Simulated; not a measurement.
**V_Ga-H in GaN (P6_3mc), charge −2**

Aim: the structure, spin and electronic states of V_Ga-H in GaN (P6_3mc) with charge −2. The model is a cell of 72 host atoms with 1 Ga taken out and 1 H put in.

Main program and level: unnamed code; plane-wave PAW DFT, r2SCAN and HSE06; relaxation and single points of a defect supercell at fixed charge in a uniform background.

Report form: the programs' logs are mostly left out.

### Step 1. Starting point

The cell holds 72 atoms: 35 Ga, 36 N and 1 H. Cell: a = 9.550 Å, b = 9.550 Å, c = 10.368 Å, α = 90.0°, β = 90.0°, γ = 120.0°. It derives from GaN (space group P6_3mc). Nearest the centre at fractional (0.444, 0.556, 0.500): H72 at 0.92 Å, N11 at 1.95 Å, N42 at 1.95 Å, N34 at 1.95 Å, N39 at 1.95 Å, Ga13 at 3.18 Å, Ga44 at 3.18 Å, Ga36 at 3.18 Å. The cell carries charge −2.

Screening for the image-charge correction: ε∞ = (5.83, 5.83, 6.02), ε0 = (10.10, 10.10, 11.19), computed on the host (DFPT, PBEsol).

The cell's shortest repeat is 9.5 Å.

### Step 2. Relaxation, r2SCAN

Each atom starts 0.05 Å or so off its site in a random direction: a symmetric start keeps its symmetry, and would miss off-centre moves and Jahn–Teller distortions. Forces are taken at one point at (¼, ¼, ¼). The cell holds 2 electrons more than the neutral one, with a uniform background that keeps it neutral on the whole.

Input file qm2.relax/input.yaml:

```yaml
crystal:
  lattice:
    - [3.18327261, 0.0, 0.0]
    - [-1.5916363, 2.75679494, 0.0]
    - [0.0, 0.0, 5.18383173]
  atoms:
    - { symbol: Ga, position: [0.666667, 0.333333, 0.499106] }
    - { symbol: Ga, position: [0.333333, 0.666667, 0.999106] }
    - { symbol: "N", position: [0.666667, 0.333333, 0.875894] }
    - { symbol: "N", position: [0.333333, 0.666667, 0.375894] }
  supercell: [3, 3, 2]
  defects:
    - { vacancy: 33 }
    - { interstitial: { symbol: H, position: [0.496837, 0.660341, 0.470503] } }
total_charge: -2
basis:
  ecutwfc: 500
  xc_grid: 2
hamiltonian:
  xc: r2scan
  pseudopotentials: { kind: paw, paw: { folder: soft_1 } }
kpoints:
  mp_grid: { grid: [1, 1, 1], shift: [0.25, 0.25, 0.25] }
scf:
  occupations: { method: fixed }
  max_iter: 100
output:
  forces: true
  charged_corrections:
    epsilon: [5.83, 5.83, 6.02]
    static_epsilon: [10.1, 10.1, 11.19]
    defect_position: [0.444444, 0.555556, 0.499553]
relax:
  f_tol: 0.02
  max_steps: 60
  random_displacement: { amplitude: 0.05, seed: 827 }
checkpoint:
  write: "../qm2.relax.run"
  compress: false
  write_wavefunctions: true
  write_every: 100000
```

Started as:

```sh
$ dft run input.yaml --threads 32 --pin off --max-ram 84787MiB --backend cuda --events-out ev --progress --plain --runs-dir out --max-vram 78GiB
```

The job ended after 9.9 s (1 × NVIDIA GB200 with 32 threads of Arm Neoverse V2, shared host; peak memory 1.7 GiB).

Relaxation path:

```csv
step,energy less that of the first step (eV),largest force component (eV/Å)
1,0.0000,2.7451
2,-1.9805,1.0119
3,-2.4268,0.8968
4,-2.5038,0.1710
5,-2.5041,0.0888
6,-2.5091,0.0336
7,-2.5096,0.0101
```

The atoms that moved most (Å, from the sites as typed, ahead of the random displacement, the mean shift of all atoms taken out):

```
atom      dx      dy      dz  length
 N39   0.004   0.022   0.121   0.123
 N11  -0.091  -0.042  -0.044   0.110
 N34   0.084  -0.041  -0.045   0.104
Ga13   0.045   0.029  -0.043   0.069
Ga26  -0.014   0.062  -0.018   0.066
Ga36  -0.039   0.028  -0.044   0.065
 Ga2   0.013   0.062  -0.016   0.065
Ga57  -0.046  -0.028  -0.011   0.055
```

The largest force component ends at 0.0101 eV/Å, within the tolerance of 0.02 eV/Å. The energy fell by 2.51 eV, counted from the randomly displaced start.

The atoms nearest to the centre after the run:

```
atom  distance (Å)
 H72         0.947
 N42         1.981
 N34         2.049
 N11         2.058
 N39         2.068
Ga13         3.107
Ga36         3.108
Ga26         3.121
 Ga2         3.123
Ga57         3.136
 Ga9         3.138
Ga33         3.142
Ga10         3.145
Ga44         3.152
Ga65         3.173
Ga40         3.178
```

Neighbours of the added atoms: H72: N42 1.03, Ga40 2.46, Ga41 2.47 Å.

### Step 3. Single point on the relaxed structure

The relaxed structure is kept and the sampling changed to a 2×2×2 shifted mesh. This run also reports how far each state near the gap is spread.

The sampling is now a 2×2×2 shifted mesh.

Input file qm2.semi/input.yaml:

```yaml
crystal:
  checkpoint: "../qm2.relax.run"
  host: checkpoint
total_charge: -2
basis:
  ecutwfc: 500
  xc_grid: 2
hamiltonian:
  xc: r2scan
  pseudopotentials: { kind: paw, paw: { folder: soft_1 } }
kpoints:
  mp_grid: { grid: [2, 2, 2], shift: [0.5, 0.5, 0.5] }
scf:
  occupations: { method: fixed }
  max_iter: 100
output:
  forces: true
  charged_corrections:
    epsilon: [5.83, 5.83, 6.02]
    static_epsilon: [10.1, 10.1, 11.19]
    defect_position: [0.444444, 0.555556, 0.499553]
  eigenvalues: true
  eigenstates: { localisation: true }
checkpoint:
  read: "../qm2.relax.run"
  write: "../qm2.semi.run"
  compress: false
  write_wavefunctions: false
  write_every: 100000
```

The job ended after 3.5 s (1 × NVIDIA GB200 with 32 threads; peak memory 1.7 GiB).

Under r2SCAN at a 2×2×2 shifted mesh the largest force component on this structure is 0.09 eV/Å.

States next to the filling edge at the first k-point, on the run's own zero (eigenstates.tsv). The participation number counts the atoms that a state is spread over, of 72; bands count from 0.

```csv
spin,band,energy (eV),occupation,participation,largest share on,share
both,313,8.623,2.00,36.0,N11,0.08
both,314,8.754,2.00,37.7,N11,0.08
both,315,8.819,2.00,40.5,N11,0.06
both,316,9.108,2.00,9.9,N11,0.22
both,317,9.704,2.00,5.1,N39,0.40
both,318,9.951,2.00,5.3,N34,0.34
both,319,13.055,0.00,67.4,N54,0.02
both,320,13.803,0.00,58.9,N62,0.03
both,321,13.904,0.00,59.6,N35,0.03
both,322,14.077,0.00,63.1,Ga25,0.02
both,323,14.122,0.00,61.6,Ga69,0.02
```

Under r2SCAN at the first k-point of a 2×2×2 shifted mesh, the highest filled state is spread over 5 of 72 atoms, and the lowest empty one, 3.10 eV above it, is spread over 67 of 72 atoms.

### Step 4. Relaxation, HSE06

A change of functional changes the forces, most of all where a carrier localises, so the structure is relaxed again under HSE06.

The sampling is now one point at (¼, ¼, ¼).

Input file qm2.hrelax/input.yaml:

```yaml
crystal:
  checkpoint: "../qm2.relax.run"
  host: checkpoint
total_charge: -2
basis:
  ecutwfc: 420
  xc_grid: 2
hamiltonian:
  xc: hse06
  pseudopotentials: { kind: paw, paw: { folder: soft_1 } }
kpoints:
  mp_grid: { grid: [1, 1, 1], shift: [0.25, 0.25, 0.25] }
scf:
  occupations: { method: fixed }
  max_iter: 100
output:
  forces: true
  charged_corrections:
    epsilon: [5.83, 5.83, 6.02]
    static_epsilon: [10.1, 10.1, 11.19]
    defect_position: [0.444444, 0.555556, 0.499553]
relax:
  f_tol: 0.03
  max_steps: 40
  escape_saddle: false
checkpoint:
  write: "../qm2.hrelax.run"
  compress: false
  write_wavefunctions: true
  write_every: 100000
```

Wall time 12 s (1 × NVIDIA GB200 with 32 threads); peak memory 2.4 GiB.

Step by step:

```csv
step,energy less that of the first step (eV),largest force component (eV/Å)
1,0.0000,0.0775
2,-0.0013,0.0266
```

The atoms that moved most (Å):

```csv
atom,dx,dy,dz,length
N39,0.000,0.000,0.012,0.012
N34,0.006,-0.003,-0.003,0.008
N11,-0.006,-0.003,-0.004,0.008
H72,0.000,0.004,-0.003,0.005
```

The largest force component ends at 0.0266 eV/Å, within the tolerance of 0.03 eV/Å. The energy fell by 0.00 eV.

The atoms nearest to the centre after the run:

```csv
atom,distance (Å)
H72,0.952
N42,1.985
N34,2.057
N11,2.065
N39,2.079
Ga13,3.109
Ga36,3.111
Ga26,3.123
Ga2,3.125
Ga57,3.138
Ga9,3.141
Ga33,3.144
Ga10,3.146
Ga44,3.155
Ga65,3.173
Ga40,3.180
```

Neighbours of the added atoms: H72: N42 1.03, Ga40 2.46, Ga41 2.47 Å.

### Step 5. Single point

This run also reports how far each state near the gap is spread.

Input file qm2.hyb/input.yaml:

```yaml
crystal:
  checkpoint: "../qm2.hrelax.run"
  host: checkpoint
total_charge: -2
basis:
  ecutwfc: 420
  xc_grid: 2
hamiltonian:
  xc: hse06
  pseudopotentials: { kind: paw, paw: { folder: soft_1 } }
kpoints:
  mp_grid: { grid: [1, 1, 1], shift: [0.25, 0.25, 0.25] }
scf:
  occupations: { method: fixed }
  max_iter: 100
output:
  forces: true
  charged_corrections:
    epsilon: [5.83, 5.83, 6.02]
    static_epsilon: [10.1, 10.1, 11.19]
    defect_position: [0.444444, 0.555556, 0.499553]
  eigenvalues: true
  eigenstates: { localisation: true }
checkpoint:
  read: "../qm2.hrelax.run"
  write: "../qm2.hyb.run"
  compress: false
  write_wavefunctions: false
  write_every: 100000
```

Run time: 6.8 s. Hardware: 1 × NVIDIA GB200 with 32 threads; peak memory 2.5 GiB; 36 s of CPU time.

Under HSE06 at one point at (¼, ¼, ¼), the highest filled state is spread over 5 of 72 atoms, and the lowest empty one, 4.02 eV above it, is spread over 67 of 72 atoms.

From the caveats of place-levels on the HSE06 run of this state at one point at (¼, ¼, ¼), each cut to its opening words:

- charge −2: how wide its charge is, is not read beside other atoms or cores, and a band state would take no correction
- charge −2: its alignment with the host at atomic sites is doubtful: the mean over the far sites moves by +0.0818 eV from their farther parts to their nearer, more than [...]

### Step 6. Results

| Quantity | Value |
| --- | --- |
| charge | −2 |
| total moment | none, the run has no spin polarisation |
| energy gained in the first finished relaxation of this state as set up | 2.51 eV, from the start as set up |
| largest displacement from the places given at the start (HSE06) | 0.13 Å, counted against the far atoms |
| atoms nearest to the centre (HSE06) | H 0.95, N 1.98, N 2.06, N 2.07, N 2.08, Ga 3.11, Ga 3.11, Ga 3.12, Ga 3.13, Ga 3.14, Ga 3.14, Ga 3.14, Ga 3.15, Ga 3.16 Å |
| correction by place-levels, image charge and alignment (HSE06) | 1.40 eV |
| highest filled state at the first k-point (r2SCAN, 2×2×2 shifted mesh) | spread over 5 of 72 atoms |
| lowest empty state at the first k-point (r2SCAN, 2×2×2 shifted mesh) | 3.10 eV above it, spread over 67 of 72 atoms |
| highest filled state at the first k-point (HSE06, one point at (¼, ¼, ¼)) | spread over 5 of 72 atoms |
| lowest empty state at the first k-point (HSE06, one point at (¼, ¼, ¼)) | 4.02 eV above it, spread over 67 of 72 atoms |

At charge −2 the cell relaxes by 2.51 eV from its start (a figure that depends in part on that start) in its first finished relaxation; after the last one (HSE06) atoms stand up to 0.13 Å from the places given at the start; at the first k-point (r2SCAN, 2×2×2 shifted mesh) the highest filled state is spread over 5 of 72 atoms and the lowest empty one lies 3.10 eV above it. place-levels (HSE06) holds charge −2 at 0 μB (lowest) and 2 μB (3.23 eV over the lowest), and puts (−1/−2) at 1.81 eV above the valence top, with a gap of 3.20 eV. The energy fell by 2.510 eV from the randomly displaced start; against the sites as typed, N39 ends farthest off, by 0.12 Å, once the mean shift is taken out. Under HSE06, from the first step to the last the energy fell by 0.001 eV, and the largest move was 0.012 Å (N39). Limits (HSE06 results): one k-point off the zone centre stands for the whole zone.

[Logs are printed without paths, hosts, clocks, repeated set-up lines and the standing remarks that a program may print on its own settings, such as how far it seeks lower states.]

[Hosts, paths, dates, database ids (printed as entryN), source tags and the programs' standing remarks are cut or masked in the printed files.]

[A defect's name tells the site on which it was built; relaxed atoms can leave that site.]

[For some hosts the program warned that the k-mesh of the response run may be too coarse for force constants and the static dielectric constant; such warnings are not shown here.]
